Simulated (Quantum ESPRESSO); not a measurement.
# LiH (Fm-3m): functionals and potentials for phonons

Wanted: the same phonon run on LiH (Fm-3m) at several levels.

Calculated with Quantum ESPRESSO 7.5; DFT LDA, scalar-relativistic, plane waves, PseudoDojo norm-conserving pseudopotentials.

The database entry behind the starting cell differs from later determinations by our own check (the deuteride, about 0.2 % short), so it need not match the best structure at ambient conditions.

**1. Starting point**

The structure is cubic, space group Fm-3m (No. 225). Conventional cell: a = 4.074 Å, b = 4.074 Å, c = 4.074 Å, α = 90.00°, β = 90.00°, γ = 90.00°. Nearest to Li lie 6 H at 2.04 Å. Nearest to H lie 6 Li at 2.04 Å. Farther neighbours are not listed.

**2. A first look**

Before anything dear is run, a loose run with smearing shows whether this is a metal and how far the cell is from rest.

File probe.in:

```
 &control
    calculation='scf',
    prefix='x',
    outdir='./tmp',
    pseudo_dir='./pseudo',
    tprnfor=.true.,
    tstress=.true.,
    verbosity='high',
 /
 &system
    ibrav=0,
    nat=2,
    ntyp=2,
    ecutwfc=74.0,
    occupations='smearing',
    smearing='gaussian',
    degauss=0.01,
 /
 &electrons
    conv_thr=1.0d-07,
    mixing_beta=0.7,
    electron_maxstep=100,
 /
ATOMIC_SPECIES
 Li      6.9400  Li.upf
 H       1.0080  H.upf
CELL_PARAMETERS angstrom
    -2.036750000    0.000000000    2.036750000
     0.000000000    2.036750000    2.036750000
    -2.036750000    2.036750000    0.000000000
ATOMIC_POSITIONS crystal
 Li     0.000000000   0.000000000   0.000000000
 H      0.500000000   0.500000000   0.500000000
K_POINTS automatic
 8 8 8 0 0 0
```

On the command line:

```
$ OMP_NUM_THREADS=1 mpirun -n 4 pw.x -nk 4 -in probe.in > probe.out
```

What it wrote:

```text
[banners, grids, parts of the stress and lines that vanish by symmetry left out]
Program PWSCF v.7.5
     Message from routine setup:
     using ibrav=0 with symmetry is DISCOURAGED, use correct ibrav instead
[...]
kinetic-energy cutoff     =      74.0000  Ry
     charge density cutoff     =     296.0000  Ry
     scf convergence threshold =      1.0E-07
[...]
Exchange-correlation= SLA  PW   NOGX NOGC
                           (   1   4   0   0   0   0   0)
[...]
48 Sym. Ops., with inversion, found
[...]
(     0          1          0      )
                  (     0          0          1      )
[...]
(  0.0000000  1.0000000  0.0000000 )
                  ( -0.0000000 -0.0000000  1.0000000 )
[...]
(     1          0         -1      )
                  (     0          0         -1      )
[...]
( -0.0000000 -1.0000000 -0.0000000 )
[...]
(     0          1         -1      )
                  (     0          1          0      )
[...]
( -1.0000000  0.0000000  0.0000000 )
                  (  0.0000000  1.0000000 -0.0000000 )
[...]
number of k points=    29  Gaussian smearing, width (Ry)=  0.0100
[...]
End of self-consistent calculation
[...]
the Fermi energy is     1.4755 ev
!    total energy              =     -15.44805757 Ry
[...]
convergence has been achieved in   4 iterations
[...]
atom    1 type  1   force =     0.00000000   -0.00000000    0.00000000
     atom    2 type  2   force =     0.00000000    0.00000000    0.00000000
[...]
Total force =     0.000000     Total SCF correction =     0.000000
[...]
total   stress  (Ry/bohr**3)                   (kbar)     P=      -41.00
[...]
XML data file, charge density, pseudopotentials, collected wavefunctions

   JOB DONE.
```

The job ended after 1.1 s (4 MPI ranks of Arm Neoverse V2, shared host).

Numbers from this step:

| Quantity | Value |
| --- | --- |
| volume per atom | 8.449 Å³ |
| pressure | -4.1 GPa |
| gap on the k-mesh | 2.660 eV |

A gap of 2.7 eV opens on this mesh, so the crystal is taken as an insulator; the start stands at -4.1 GPa.

**3. Relaxing the cell and atoms**

The relaxation runs at a cutoff a fifth above that of the response, since stress converges more slowly with the basis than frequencies do. Forces and stress are brought to rest with tight thresholds.

File relax.in:

```
 &control
    calculation='vc-relax',
    prefix='x',
    outdir='./tmp',
    pseudo_dir='./pseudo',
    tprnfor=.true.,
    tstress=.true.,
    forc_conv_thr=2.0d-05,
    etot_conv_thr=1.0d-07,
    nstep=40,
 /
 &system
    ibrav=0,
    nat=2,
    ntyp=2,
    ecutwfc=89,
    occupations='fixed',
    nbnd=4,
 /
 &electrons
    conv_thr=1.0d-11,
    mixing_beta=0.7,
    electron_maxstep=100,
 /
 &ions
 /
 &cell
    press_conv_thr=0.2,
 /
ATOMIC_SPECIES
 Li      6.9400  Li.upf
 H       1.0080  H.upf
CELL_PARAMETERS angstrom
    -2.036750000    0.000000000    2.036750000
     0.000000000    2.036750000    2.036750000
    -2.036750000    2.036750000    0.000000000
ATOMIC_POSITIONS crystal
 Li     0.000000000   0.000000000   0.000000000
 H      0.500000000   0.500000000   0.500000000
K_POINTS automatic
 10 10 10 0 0 0
```

On the command line:

```
$ OMP_NUM_THREADS=1 mpirun -n 4 pw.x -nk 4 -in relax.in > relax.out
```

What it wrote:

```text
[banners, grids, parts of the stress and lines that vanish by symmetry left out]
[banner, memory and clock lines left out]
Program PWSCF v.7.5

[...]
kinetic-energy cutoff     =      89.0000  Ry
     charge density cutoff     =     356.0000  Ry
     scf convergence threshold =      1.0E-11
[...]
energy convergence thresh.=      1.0E-07
     force convergence thresh. =      2.0E-05
     press convergence thresh. =      2.0E-01
     Exchange-correlation= SLA  PW   NOGX NOGC
                           (   1   4   0   0   0   0   0)
[...]
48 Sym. Ops., with inversion, found
[...]
number of k points=    47
[...]
End of self-consistent calculation
[...]
highest occupied, lowest unoccupied level (ev):     0.3798    3.0395
!    total energy              =     -15.44808521 Ry
[...]
convergence has been achieved in   6 iterations
[...]
atom    1 type  1   force =    -0.00000000    0.00000000   -0.00000000
     atom    2 type  2   force =     0.00000000   -0.00000000    0.00000000
     Total force =     0.000000     Total SCF correction =     0.000000
[...]
total   stress  (Ry/bohr**3)                   (kbar)     P=      -40.76
[...]
number of bfgs steps    =   0
[...]
CELL_PARAMETERS (angstrom)
[...]
ATOMIC_POSITIONS (crystal)
Li               0.0000000000       -0.0000000000        0.0000000000
H                0.5000000000        0.5000000000        0.5000000000
[...]
New effective cutoffs (rho, wfc):  359.40   90.23
[...]
End of self-consistent calculation
[...]
highest occupied, lowest unoccupied level (ev):     0.4856    3.1277
!    total energy              =     -15.44869253 Ry
[...]
convergence has been achieved in   4 iterations
[...]
atom    1 type  1   force =     0.00000000    0.00000000   -0.00000000
     atom    2 type  2   force =     0.00000000    0.00000000   -0.00000000
     Total force =     0.000000     Total SCF correction =     0.000000
[...]
total   stress  (Ry/bohr**3)                   (kbar)     P=      -35.08
[...]
number of bfgs steps    =   1
[...]
WARNING: bfgs curvature condition failed, Theta= 0.942
[...]
CELL_PARAMETERS (angstrom)
[...]
ATOMIC_POSITIONS (crystal)
Li              -0.0000000000       -0.0000000000        0.0000000000
H                0.5000000000        0.5000000000        0.5000000000
[...]
New effective cutoffs (rho, wfc):  367.04   92.15
[...]
End of self-consistent calculation
[...]
highest occupied, lowest unoccupied level (ev):     0.6500    3.2642
!    total energy              =     -15.44941090 Ry
[...]
convergence has been achieved in   5 iterations
[...]
atom    1 type  1   force =     0.00000000    0.00000000    0.00000000
     atom    2 type  2   force =     0.00000000   -0.00000000   -0.00000000
     Total force =     0.000000     Total SCF correction =     0.000000
[...]
total   stress  (Ry/bohr**3)                   (kbar)     P=      -25.62
[...]
number of bfgs steps    =   2
[...]
CELL_PARAMETERS (angstrom)
[...]
ATOMIC_POSITIONS (crystal)
[...]
New effective cutoffs (rho, wfc):  378.96   95.14
[...]
End of self-consistent calculation
[...]
Total force =     0.000000     Total SCF correction =     0.000000
[...]
total   stress  (Ry/bohr**3)                   (kbar)     P=       -9.03
[...]
number of bfgs steps    =   3
[...]
CELL_PARAMETERS (angstrom)
[...]
ATOMIC_POSITIONS (crystal)
[...]
New effective cutoffs (rho, wfc):  385.37   96.75
[...]
End of self-consistent calculation
[...]
highest occupied, lowest unoccupied level (ev):     1.0526    3.5946
!    total energy              =     -15.45009081 Ry
[...]
convergence has been achieved in   5 iterations
[...]
atom    1 type  1   force =     0.00000000    0.00000000   -0.00000000
     atom    2 type  2   force =    -0.00000000   -0.00000000    0.00000000
     Total force =     0.000000     Total SCF correction =     0.000000
[...]
total   stress  (Ry/bohr**3)                   (kbar)     P=        0.84
[...]
number of bfgs steps    =   4
[...]
CELL_PARAMETERS (angstrom)
[...]
ATOMIC_POSITIONS (crystal)
[...]
New effective cutoffs (rho, wfc):  384.83   96.61
[...]
End of self-consistent calculation
[...]
highest occupied, lowest unoccupied level (ev):     1.0405    3.5848
!    total energy              =     -15.45009140 Ry
[...]
convergence has been achieved in   4 iterations
[...]
atom    1 type  1   force =     0.00000000    0.00000000   -0.00000000
     atom    2 type  2   force =    -0.00000000   -0.00000000   -0.00000000
     Total force =     0.000000     Total SCF correction =     0.000000
[...]
total   stress  (Ry/bohr**3)                   (kbar)     P=       -0.02
[...]
number of bfgs steps    =   5
[...]
small trust_radius: resetting bfgs history
[...]
CELL_PARAMETERS (angstrom)
[...]
ATOMIC_POSITIONS (crystal)
[...]
New effective cutoffs (rho, wfc):  384.83   96.61
[...]
End of self-consistent calculation
[...]
highest occupied, lowest unoccupied level (ev):     1.0406    3.5848
!    total energy              =     -15.45009140 Ry
[...]
convergence has been achieved in   2 iterations
[...]
atom    1 type  1   force =    -0.00000000   -0.00000000    0.00000000
     atom    2 type  2   force =     0.00000000    0.00000000    0.00000000
     Total force =     0.000000     Total SCF correction =     0.000000
[...]
total   stress  (Ry/bohr**3)                   (kbar)     P=       -0.02
[...]
bfgs converged in   7 scf cycles and   6 bfgs steps
[...]
End of BFGS Geometry Optimization
     Final enthalpy           =     -15.4500913962 Ry
     File ./tmp/x.bfgs deleted, as requested
[...]
CELL_PARAMETERS (angstrom)
[...]
ATOMIC_POSITIONS (crystal)
Li              -0.0000000000        0.0000000000        0.0000000000
H                0.5000000000        0.5000000000        0.5000000000
[...]
Final scf calculation at the relaxed structure.
[...]
kinetic-energy cutoff     =      89.0000  Ry
     charge density cutoff     =     356.0000  Ry
     scf convergence threshold =      1.0E-13
[...]
press convergence thresh. =      2.0E-01
     Exchange-correlation= SLA  PW   NOGX NOGC
                           (   1   4   0   0   0   0   0)
[...]
48 Sym. Ops., with inversion, found
[...]
number of k points=    47
[...]
End of self-consistent calculation
[...]
highest occupied, lowest unoccupied level (ev):     1.0406    3.5848
!    total energy              =     -15.45008802 Ry
[...]
convergence has been achieved in   8 iterations
[...]
atom    1 type  1   force =    -0.00000000   -0.00000000   -0.00000000
     atom    2 type  2   force =     0.00000000    0.00000000    0.00000000
     Total force =     0.000000     Total SCF correction =     0.000000
[...]
total   stress  (Ry/bohr**3)                   (kbar)     P=       -0.02
[...]
XML data file, charge density, pseudopotentials, collected wavefunctions
```

Run time: 5.6 s. Hardware: 4 MPI ranks.

The steps of the relaxation:

| step | energy less that of the first step (eV) | largest force (eV/Å) | pressure (GPa) | volume (Å³) |
| --- | --- | --- | --- | --- |
| 1 | 0.0000 | 0.0000 | -4.08 | 16.90 |
| 2 | -0.0083 | 0.0000 | -3.51 | 16.55 |
| 3 | -0.0180 | 0.0000 | -2.56 | 16.04 |
| 4 | -0.0263 | 0.0000 | -0.90 | 15.28 |
| 5 | -0.0273 | 0.0000 | 0.08 | 14.91 |
| 6 | -0.0273 | 0.0000 | 0.00 | 14.94 |
| 7 | -0.0273 | 0.0000 | 0.00 | 14.94 |
| 8 | -0.0272 | 0.0000 | 0.00 | 14.94 |

| conventional cell, symmetrised | before | after | change |
| --- | --- | --- | --- |
| a (Å) | 4.074 | 3.909 | -4.0 % |
| b (Å) | 4.074 | 3.909 | -4.0 % |
| c (Å) | 4.074 | 3.909 | -4.0 % |
| volume (Å³/atom) | 8.45 | 7.47 | -11.6 % |

Final coordinates:

```xyz
2
Lattice="-1.9547 0.0000 1.9547 0.0000 1.9547 1.9547 -1.9547 1.9547 0.0000" Properties=species:S:1:pos:R:3 pbc="T T T"
Li    0.0000    0.0000    0.0000
H    -1.9547    1.9547    1.9547
```

The last row of the table of steps is pw.x's closing run on a basis chosen anew for the final cell, so its energy can jump.

Numbers from this step:

```yaml
volume_per_atom: 7.468 Å³
pressure: -0.002 GPa
gap_on_the_k_mesh: 2.544 eV
```

The volume changes by -11.6 % from the cell with which this run began.

**4. Self-consistent run for the response**

Perturbation theory inherits every error of the wavefunctions, so the threshold is set near the limit of the arithmetic. With a gap, occupations are fixed, which also allows the response to an electric field.

File scf.in:

```
 &control
    calculation='scf',
    prefix='x',
    outdir='./tmp',
    pseudo_dir='./pseudo',
    tprnfor=.true.,
    tstress=.true.,
 /
 &system
    ibrav=0,
    nat=2,
    ntyp=2,
    ecutwfc=74.0,
    occupations='fixed',
    nbnd=4,
 /
 &electrons
    conv_thr=1.0d-12,
    mixing_beta=0.7,
    electron_maxstep=100,
 /
ATOMIC_SPECIES
 Li      6.9400  Li.upf
 H       1.0080  H.upf
CELL_PARAMETERS angstrom
    -1.954659371    0.000000000    1.954659371
     0.000000000    1.954659371    1.954659371
    -1.954659371    1.954659371    0.000000000
ATOMIC_POSITIONS crystal
 Li     0.000000000   0.000000000   0.000000000
 H      0.500000000   0.500000000   0.500000000
K_POINTS automatic
 12 12 12 0 0 0
```

On the command line:

```
$ OMP_NUM_THREADS=1 mpirun -n 4 pw.x -nk 4 -in scf.in > scf.out
```

What it wrote:

```text
[banners, grids, parts of the stress and lines that vanish by symmetry left out]
[banner, memory and clock lines left out]
Program PWSCF v.7.5

[...]
kinetic-energy cutoff     =      74.0000  Ry
     charge density cutoff     =     296.0000  Ry
     scf convergence threshold =      1.0E-12
[...]
Exchange-correlation= SLA  PW   NOGX NOGC
                           (   1   4   0   0   0   0   0)
[...]
48 Sym. Ops., with inversion, found
[...]
number of k points=    72
[...]
End of self-consistent calculation
[...]
highest occupied, lowest unoccupied level (ev):     1.0405    3.5848
!    total energy              =     -15.45007268 Ry
[...]
convergence has been achieved in   8 iterations
[...]
atom    1 type  1   force =     0.00000000    0.00000000   -0.00000000
     atom    2 type  2   force =     0.00000000    0.00000000    0.00000000
     Total force =     0.000000     Total SCF correction =     0.000000
[...]
total   stress  (Ry/bohr**3)                   (kbar)     P=       -0.44
[...]
XML data file, charge density, pseudopotentials, collected wavefunctions
```

Run time: 1.5 s. Hardware: 4 MPI ranks; 5.8 s of CPU time.

This step gave:

```yaml
pressure: -0.04400 GPa
```

The cell stands at -0.044 GPa, close enough for phonons.

[end of part 1 of 6]

[Host names and launcher messages were left out of these logs when they were recorded.]

[Logs are printed without paths, hosts, clocks, repeated set-up lines and the standing remarks that a program may print on its own settings, such as how far it seeks lower states.]

[Hosts, paths, dates, database ids (printed as entryN), source tags and the programs' standing remarks are cut or masked in the printed files.]
